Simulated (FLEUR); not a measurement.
# MnPt3: which magnetic order is lowest, part 2 of 3

A self-consistent run ends on one state, which hangs on the start. Several orders of MnPt3 are started in FLEUR and their energies compared.

FLEUR MaX-R8.1; PBE; all-electron FLAPW, Dirac cores, scalar-relativistic bands.

So far, largest spin moment in the muffin-tin sphere (μB): step 2 (run 1 (ferro +)) 3.82.

### Step 3. Run 2 (antiferro q=(0,1/2,1/2) +-)

Another pattern of signs weighs the neighbour shells otherwise.

This order needs a doubled cell of 8 atoms. The mesh is halved along the doubled vector, so that both cells sample the same points. The k list default-1 (kpts.xml, not shown) is a Γ-centred 8×4×8 mesh.

Input file inp.xml:

```
<?xml version="1.0" encoding="UTF-8" standalone="no"?>
<fleurInput fleurInputVersion="0.39">
   <comment>
      MnPt3
   </comment>
   <calculationSetup>
      <cutoffs Kmax="3.6" Gmax="10.8" GmaxXC="10.8" numbands="0"/>
      <scfLoop itmax="90" minDistance="0.00002" maxIterBroyd="15" imix="Anderson" alpha="0.05" precondParam="0.0" spinf="2.0" sdNocoIR="T"/>
      <coreElectrons ctail="T" frcor="F" kcrel="0" coretail_lmax="0"/>
      <xcFunctional name="pbe" relativisticCorrections="F"/>
      <magnetism jspins="2"/>
      <soc l_soc="F" theta="0.0" phi="0.0" spav="F"/>
      <expertModes spex="0" secvar="F"/>
      <geometryOptimization l_f="F" forcealpha="1.0" forcemix="BFGS" epsdisp="0.00001" epsforce="0.00001"/>
      <ldaU l_linMix="F" mixParam="0.05" spinf="1.0"/>
   </calculationSetup>
   <cell>
      <bzIntegration valenceElectrons="126.0" mode="hist" fermiSmearingEnergy="0.00183747">
         <kPointListSelection listName="default-1"/>
         <xi:include xmlns:xi="http://www.w3.org/2001/XInclude" href="kpts.xml"> </xi:include>
      </bzIntegration>
      <xi:include xmlns:xi="http://www.w3.org/2001/XInclude" href="sym.xml"> </xi:include>
      <bulkLattice scale="1.0">
         <bravaisMatrix>
            <row-1>    7.3699318859399998     0.0000000000000000     0.0000000000000000</row-1>
            <row-2>    0.0000000000000000    14.7398637718799996     0.0000000000000000</row-2>
            <row-3>    0.0000000000000000     7.3699318859399998     7.3699318859399998</row-3>
         </bravaisMatrix>
      </bulkLattice>
   </cell>
   <atomSpecies>
      <species name="Manganese 3.500" element="Mn" atomicNumber="25">
         <mtSphere radius="2.54" gridPoints="839" logIncrement="0.015"/>
         <atomicCutoffs lmax="10" lnonsphr="8"/>
         <electronConfig flipSpins="F">
            <coreConfig>(1s1/2) (2s1/2) (2p1/2) (2p3/2)</coreConfig>
            <valenceConfig>(3s1/2) (3p1/2) (3p3/2) (4s1/2) (3d3/2) (3d5/2)</valenceConfig>
            <stateOccupation state="(3d3/2)" spinUp="1.25" spinDown="0.75"/>
            <stateOccupation state="(3d5/2)" spinUp="3.0" spinDown="0.0"/>
         </electronConfig>
         <energyParameters s="4" p="4" d="3" f="4"/>
         <lo type="SCLO" l="0" n="3" eDeriv="0"/>
         <lo type="SCLO" l="1" n="3" eDeriv="0"/>
      </species>
      <species name="Manganese -3.500" element="Mn" atomicNumber="25">
         <mtSphere radius="2.54" gridPoints="839" logIncrement="0.015"/>
         <atomicCutoffs lmax="10" lnonsphr="8"/>
         <electronConfig flipSpins="F">
            <coreConfig>(1s1/2) (2s1/2) (2p1/2) (2p3/2)</coreConfig>
            <valenceConfig>(3s1/2) (3p1/2) (3p3/2) (4s1/2) (3d3/2) (3d5/2)</valenceConfig>
            <stateOccupation state="(3d3/2)" spinUp="0.75" spinDown="1.25"/>
            <stateOccupation state="(3d5/2)" spinUp="0.0" spinDown="3.0"/>
         </electronConfig>
         <energyParameters s="4" p="4" d="3" f="4"/>
         <lo type="SCLO" l="0" n="3" eDeriv="0"/>
         <lo type="SCLO" l="1" n="3" eDeriv="0"/>
      </species>
      <species name="Platinum (Pt)" element="Pt" atomicNumber="78">
         <mtSphere radius="2.54" gridPoints="839" logIncrement="0.016"/>
         <atomicCutoffs lmax="10" lnonsphr="8"/>
         <electronConfig flipSpins="F">
            <coreConfig>(1s1/2) (2s1/2) (2p1/2) (2p3/2) (3s1/2) (3p1/2) (3p3/2) (4s1/2) (3d3/2) (3d5/2) (4p1/2) (4p3/2) (5s1/2) (4d3/2) (4d5/2) (4f5/2) (4f7/2)</coreConfig>
            <valenceConfig>(5p1/2) (5p3/2) (6s1/2) (5d3/2) (5d5/2)</valenceConfig>
            <stateOccupation state="(6s1/2)" spinUp="0.500000" spinDown="0.500000"/>
            <stateOccupation state="(5d3/2)" spinUp="1.800000" spinDown="1.800000"/>
            <stateOccupation state="(5d5/2)" spinUp="2.700000" spinDown="2.700000"/>
         </electronConfig>
         <energyParameters s="6" p="6" d="5" f="5"/>
         <lo type="SCLO" l="1" n="5" eDeriv="0"/>
      </species>
   </atomSpecies>
   <atomGroups>
      <atomGroup species="Manganese 3.500">
         <relPos label="                   1">.0000000000 .0000000000 .0000000000</relPos>
         <force calculate="T" relaxXYZ="TTT"/>
      </atomGroup>
      <atomGroup species="Manganese -3.500">
         <relPos label="                   2">.0000000000 1.000/2.000 .0000000000</relPos>
         <force calculate="T" relaxXYZ="TTT"/>
      </atomGroup>
      <atomGroup species="Platinum (Pt)">
         <relPos label="                   3">.0000000000 .0000000000 1.000/2.000</relPos>
         <relPos label="                   4">.0000000000 1.000/2.000 1.000/2.000</relPos>
         <force calculate="T" relaxXYZ="TTT"/>
      </atomGroup>
      <atomGroup species="Platinum (Pt)">
         <relPos label="                   5">1.000/2.000 -1.000/4.000 1.000/2.000</relPos>
         <relPos label="                   6">1.000/2.000 1.000/4.000 1.000/2.000</relPos>
         <force calculate="T" relaxXYZ="TTT"/>
      </atomGroup>
      <atomGroup species="Platinum (Pt)">
         <relPos label="                   7">1.000/2.000 1.000/4.000 .0000000000</relPos>
         <relPos label="                   8">1.000/2.000 -1.000/4.000 .0000000000</relPos>
         <force calculate="T" relaxXYZ="TTT"/>
      </atomGroup>
   </atomGroups>
   <output dos="F" band="F" slice="F">
      <bandDOS minEnergy="-.5*Htr" maxEnergy="0.5*Htr" sigma="0.015" storeEVData="T"/>
      <plotting iplot="0" polar="F">
         <plot TwoD="T" vec1="  1.0  0.0  0.0" vec2="  0.0  1.0  0.0" vec3="  0.0  0.0  1.0" zero="  0.0  0.0  0.0" file="plot"/>
      </plotting>
      <moessbauerParams electricFieldGradient="F" isomerShift="F" coreHyperfine="F" valenceHyperfine="F"/>
   </output>
</fleurInput>
```

Input file crystal.txt:

```
MnPt3
&input film=F cartesian=F /
3.90000000000  0.00000000000  0.00000000000
0.00000000000  7.80000000000  0.00000000000
0.00000000000  3.90000000000  3.90000000000
1.8897261246
1.0 1.0 1.0

8
25 0.00000000000  0.00000000000  0.00000000000 : 3.500
25 0.00000000000  0.50000000000  0.00000000000 : -3.500
78 0.00000000000  0.00000000000  0.50000000000
78 0.00000000000  0.50000000000  0.50000000000
78 0.50000000000  0.75000000000  0.50000000000
78 0.50000000000  0.25000000000  0.50000000000
78 0.50000000000  0.25000000000  0.00000000000
78 0.50000000000  0.75000000000  0.00000000000

&kpt div1=8 div2=4 div3=8 gamma=T /
```

Command:

```
$ OMP_NUM_THREADS=1 inpgen -f crystal.txt > inpgen.log  # inp.xml is then edited as shown
$ OMP_NUM_THREADS=1 mpirun -n 4 fleur_MPI > fleur.log
```

What it wrote:

```text
[banner, memory and clock lines left out]
Welcome to FLEUR        (www.flapw.de)
      MaX-Release 8.1          (www.max-centre.eu)

 ========== k-point set info ==========
 Selected k-point list: default-1
 k-point list type: mesh
 0 x 0 x 0
 Number of k points: 68

 ------------Calculation Setup---------------------------
 Number of PE/node        :            4
 Number of OMP-threads    :            1
 k-points in parallel     :            4
 pe's per k-point         :            1
 No of k-point loops      :           17
 Eigenvalue solver        :       lapack
 Number of basis functions:          696
 Approximate size of matrices (H+S) per k-point:         0.007 GB
 Iteration:     1   Distance:      30.17804558 me/bohr^3
 Iteration:     2   Distance:      16.51302921 me/bohr^3
 Iteration:     3   Distance:      12.82836083 me/bohr^3
 Iteration:     4   Distance:       7.78735812 me/bohr^3
 Iteration:     5   Distance:       5.32603242 me/bohr^3
 Iteration:     6   Distance:       4.17268153 me/bohr^3
 Iteration:     7   Distance:       2.12000789 me/bohr^3
 Iteration:     8   Distance:       1.62019967 me/bohr^3
 Iteration:     9   Distance:       1.27807629 me/bohr^3
 Iteration:    10   Distance:       0.56572536 me/bohr^3
 Iteration:    11   Distance:       0.50966840 me/bohr^3
 Iteration:    12   Distance:       0.16066906 me/bohr^3
 Iteration:    13   Distance:       0.15069689 me/bohr^3
 Iteration:    14   Distance:       0.02041898 me/bohr^3
 Iteration:    15   Distance:       0.01677828 me/bohr^3
 Iteration:    16   Distance:       0.01216424 me/bohr^3
 Iteration:    17   Distance:       0.01173313 me/bohr^3
 Iteration:    18   Distance:       0.00478209 me/bohr^3
 Iteration:    19   Distance:       0.00222385 me/bohr^3
 Iteration:    20   Distance:       0.00161866 me/bohr^3
 Iteration:    21   Distance:       0.00066632 me/bohr^3
 Iteration:    22   Distance:       0.00042809 me/bohr^3
 Iteration:    23   Distance:       0.00028057 me/bohr^3
 Iteration:    24   Distance:       0.00008482 me/bohr^3
 Iteration:    25   Distance:       0.00007890 me/bohr^3
 Iteration:    26   Distance:       0.00000680 me/bohr^3

 ********************************************************************
 Run finished successfully
 Stop message:
   all done
 ********************************************************************

--- out.xml (last complete iteration) ---
<iteration numberForCurrentRun="   26" overallNumber="   26">
         [... left out ...]
         <bandgap value="0.0000000016" units="eV"/>
         <sumValenceSingleParticleEnergies value="-55.4403928043" units="Htr"/>
         <FermiEnergy value="0.4477605782" units="Htr"/>
         <valenceDensity>
            <mtCharges spin="1">
               <mtCharge atomType="1" total="8.9702731" s="1.2211606" p="3.2417280" d="4.4659768" f="0.0306660"/>
               <mtCharge atomType="2" total="5.1681704" s="1.1829767" p="3.2161238" d="0.7277072" f="0.0302574"/>
               <mtCharge atomType="3" total="7.3619273" s="0.2736614" p="3.2088330" d="3.8400800" f="0.0301214"/>
               <mtCharge atomType="4" total="7.3643940" s="0.2740637" p="3.2092077" d="3.8418415" f="0.0301011"/>
               <mtCharge atomType="5" total="7.3643942" s="0.2740637" p="3.2092077" d="3.8418417" f="0.0301011"/>
            </mtCharges>
            <mtCharges spin="2">
               <mtCharge atomType="1" total="5.1681704" s="1.1829767" p="3.2161238" d="0.7277072" f="0.0302574"/>
               <mtCharge atomType="2" total="8.9702731" s="1.2211606" p="3.2417280" d="4.4659768" f="0.0306660"/>
               <mtCharge atomType="3" total="7.3619273" s="0.2736614" p="3.2088330" d="3.8400800" f="0.0301214"/>
               <mtCharge atomType="4" total="7.3643940" s="0.2740637" p="3.2092077" d="3.8418415" f="0.0301011"/>
               <mtCharge atomType="5" total="7.3643942" s="0.2740637" p="3.2092077" d="3.8418417" f="0.0301011"/>
            </mtCharges>
            <spinDependentCharge spin="1" total="63.0000000" interstitial="4.6801254" mtSpheres="58.3198746"/>
            <spinDependentCharge spin="2" total="63.0000000" interstitial="4.6801254" mtSpheres="58.3198746"/>
            <totalCharge value="126.0000000000"/>
         </valenceDensity>
         [... left out ...]
         <magneticMomentsInMTSpheres units="muBohr">
            <globalMagMoment atomType="1" vec="0.00000   0.00000   3.80210"/>
            <localMagMoment atomType="1" vec="0.00000   0.00000   3.80210"/>
            <globalMagMoment atomType="2" vec="0.00000   0.00000  -3.80210"/>
            <localMagMoment atomType="2" vec="0.00000   0.00000  -3.80210"/>
            <globalMagMoment atomType="3" vec="0.00000   0.00000   0.00000"/>
            <localMagMoment atomType="3" vec="0.00000   0.00000   0.00000"/>
            <globalMagMoment atomType="4" vec="0.00000   0.00000   0.00000"/>
            <localMagMoment atomType="4" vec="0.00000   0.00000   0.00000"/>
            <globalMagMoment atomType="5" vec="0.00000   0.00000   0.00000"/>
            <localMagMoment atomType="5" vec="0.00000   0.00000   0.00000"/>
         </magneticMomentsInMTSpheres>
         [... left out ...]
         <totalEnergy value="  -112997.7785051576" units="Htr">
            <sumOfEigenvalues value="   -69293.8239708384">
               <coreElectrons value="-69238.3835780341"/>
               <valenceElectrons value="-55.4403928043"/>
            </sumOfEigenvalues>
            <densityCoulombPotentialIntegral value="-195362.7955808725"/>
            <densityEffectivePotentialIntegral value="-198304.5126984450"/>
            <chargeDenXCDenIntegral value="-2248.7382149533"/>
            <FockExchangeEnergyValence value="0.0000000000"/>
            <FockExchangeEnergyCore value="0.0000000000"/>
         [... left out ...]
            <tkbTimesEntropy value="0.0017863482"/>
            <freeEnergy value="-112997.7802915058"/>
            <extrapolationTo0K value="-112997.7793983317"/>
         </totalEnergy>
         <densityConvergence units="me/bohr^3">
            <chargeDensity spin="1" distance="0.0000045589"/>
            <chargeDensity spin="2" distance="0.0000045450"/>
            <overallChargeDensity distance="0.0000060533"/>
            <spinDensity distance="0.0000067999"/>
         </densityConvergence>
      </iteration>
```

It took 6.7 min on 4 MPI ranks of Intel Xeon Platinum 8259CL at 2.50GHz (Skylake/Cascade Lake), shared host; peak memory 0.61 GiB; 27 min of CPU time.

Spin moment in the muffin-tin sphere by atom:

```csv
atom,spin moment in the muffin-tin sphere (μB)
Mn1,3.80
Mn2,-3.80
Pt3,0.00
Pt4,0.00
Pt5,0.00
Pt6,0.00
Pt7,0.00
Pt8,0.00
```

Numbers from this step:

- free energy: -3074826.2445 eV
- program's band gap on this mesh (in a metal only a level spacing): 1.60e-9 eV
- magnetization: 0 μB
- final state: antiferromagnetic

It lies 25.7 meV a seeded atom over the first start, and its largest moment is 3.80 μB against 3.82 μB.

### Step 4. Run 3 (antiferro q=(0,0,1/2) +-)

Another pattern of signs weighs the neighbour shells otherwise.

This order needs a doubled cell of 8 atoms. The mesh is halved along the doubled vector, so that both cells sample the same points. The k list default-1 (kpts.xml, not shown) is a Γ-centred 8×8×4 mesh.

inp.xml: that of step 3 with these lines changed.

```diff
@@ -25,4 +25,4 @@
             <row-1>    7.3699318859399998     0.0000000000000000     0.0000000000000000</row-1>
-            <row-2>    0.0000000000000000    14.7398637718799996     0.0000000000000000</row-2>
-            <row-3>    0.0000000000000000     7.3699318859399998     7.3699318859399998</row-3>
+            <row-2>    0.0000000000000000     7.3699318859399998     0.0000000000000000</row-2>
+            <row-3>    0.0000000000000000     0.0000000000000000    14.7398637718799996</row-3>
          </bravaisMatrix>
@@ -77,3 +77,3 @@
       <atomGroup species="Manganese -3.500">
-         <relPos label="                   2">.0000000000 1.000/2.000 .0000000000</relPos>
+         <relPos label="                   2">.0000000000 .0000000000 1.000/2.000</relPos>
          <force calculate="T" relaxXYZ="TTT"/>
@@ -81,4 +81,6 @@
       <atomGroup species="Platinum (Pt)">
-         <relPos label="                   3">.0000000000 .0000000000 1.000/2.000</relPos>
-         <relPos label="                   4">.0000000000 1.000/2.000 1.000/2.000</relPos>
+         <relPos label="                   3">.0000000000 1.000/2.000 1.000/4.000</relPos>
+         <relPos label="                   4">.0000000000 1.000/2.000 -1.000/4.000</relPos>
+         <relPos label="                   5">1.000/2.000 .0000000000 1.000/4.000</relPos>
+         <relPos label="                   6">1.000/2.000 .0000000000 -1.000/4.000</relPos>
          <force calculate="T" relaxXYZ="TTT"/>
@@ -86,4 +88,3 @@
       <atomGroup species="Platinum (Pt)">
-         <relPos label="                   5">1.000/2.000 -1.000/4.000 1.000/2.000</relPos>
-         <relPos label="                   6">1.000/2.000 1.000/4.000 1.000/2.000</relPos>
+         <relPos label="                   7">1.000/2.000 1.000/2.000 .0000000000</relPos>
          <force calculate="T" relaxXYZ="TTT"/>
@@ -91,4 +92,3 @@
       <atomGroup species="Platinum (Pt)">
-         <relPos label="                   7">1.000/2.000 1.000/4.000 .0000000000</relPos>
-         <relPos label="                   8">1.000/2.000 -1.000/4.000 .0000000000</relPos>
+         <relPos label="                   8">1.000/2.000 1.000/2.000 1.000/2.000</relPos>
          <force calculate="T" relaxXYZ="TTT"/>
```

Input file crystal.txt:

```
MnPt3
&input film=F cartesian=F /
3.90000000000  0.00000000000  0.00000000000
0.00000000000  3.90000000000  0.00000000000
0.00000000000  0.00000000000  7.80000000000
1.8897261246
1.0 1.0 1.0

8
25 0.00000000000  0.00000000000  0.00000000000 : 3.500
25 0.00000000000  0.00000000000  0.50000000000 : -3.500
78 0.00000000000  0.50000000000  0.25000000000
78 0.00000000000  0.50000000000  0.75000000000
78 0.50000000000  0.00000000000  0.25000000000
78 0.50000000000  0.00000000000  0.75000000000
78 0.50000000000  0.50000000000  0.00000000000
78 0.50000000000  0.50000000000  0.50000000000

&kpt div1=8 div2=8 div3=4 gamma=T /
```

What it wrote:

```text
[banner, memory and clock lines left out]
Welcome to FLEUR        (www.flapw.de)
      MaX-Release 8.1          (www.max-centre.eu)

 ========== k-point set info ==========
 Selected k-point list: default-1
 k-point list type: mesh
 0 x 0 x 0
 Number of k points: 48

 [... set-up left out ...]
 Iteration:     1   Distance:      30.32230622 me/bohr^3
 Iteration:     2   Distance:      16.36646441 me/bohr^3
 Iteration:     3   Distance:      13.01136450 me/bohr^3
 Iteration:     4   Distance:       8.43252495 me/bohr^3
 Iteration:     5   Distance:       5.11066647 me/bohr^3
[...]
<sumOfEigenvalues value="   -69293.8361071622">
               <coreElectrons value="-69238.3949421837"/>
               <valenceElectrons value="-55.4411649784"/>
            </sumOfEigenvalues>
         [... left out ...]
            <freeEnergy value="-112997.7794185166"/>
            <extrapolationTo0K value="-112997.7783536592"/>
         </totalEnergy>
         <densityConvergence units="me/bohr^3">
            <chargeDensity spin="1" distance="0.0000060161"/>
            <chargeDensity spin="2" distance="0.0000059425"/>
            <overallChargeDensity distance="0.0000075293"/>
            <spinDensity distance="0.0000092911"/>
         </densityConvergence>
      </iteration>
```

It took 4.4 min on 4 MPI ranks; peak memory 0.54 GiB.

Spin moment in the muffin-tin sphere by atom:

```csv
atom,spin moment in the muffin-tin sphere (μB)
Mn1,3.80
Mn2,-3.80
Pt3,0.00
Pt4,0.00
Pt5,0.00
Pt6,0.00
Pt7,0.04
Pt8,-0.04
```

This step gave:

* free energy: -3074826.2207 eV
* program's band gap on this mesh (in a metal only a level spacing): 0.02104 eV
* magnetization: 0 μB
* final state: antiferromagnetic

It lies 37.6 meV a seeded atom over the first start, and its largest moment is 3.80 μB against 3.82 μB.

(Part 2 of 3 ends here.)

[Logs and program files are shortened in this print: banners, set-up blocks, solver, clock and traceback lines can be left out without a mark of their own.]

[Logs are printed without paths, hosts, clocks, repeated set-up lines and the standing remarks that a program may print on its own settings, such as how far it seeks lower states.]

[Hosts, paths, dates, database ids (printed as entryN), source tags and the programs' standing remarks are cut or masked in the printed files.]

[Where a cell is said to come from a database of computed structures, the database is the Materials Project.]
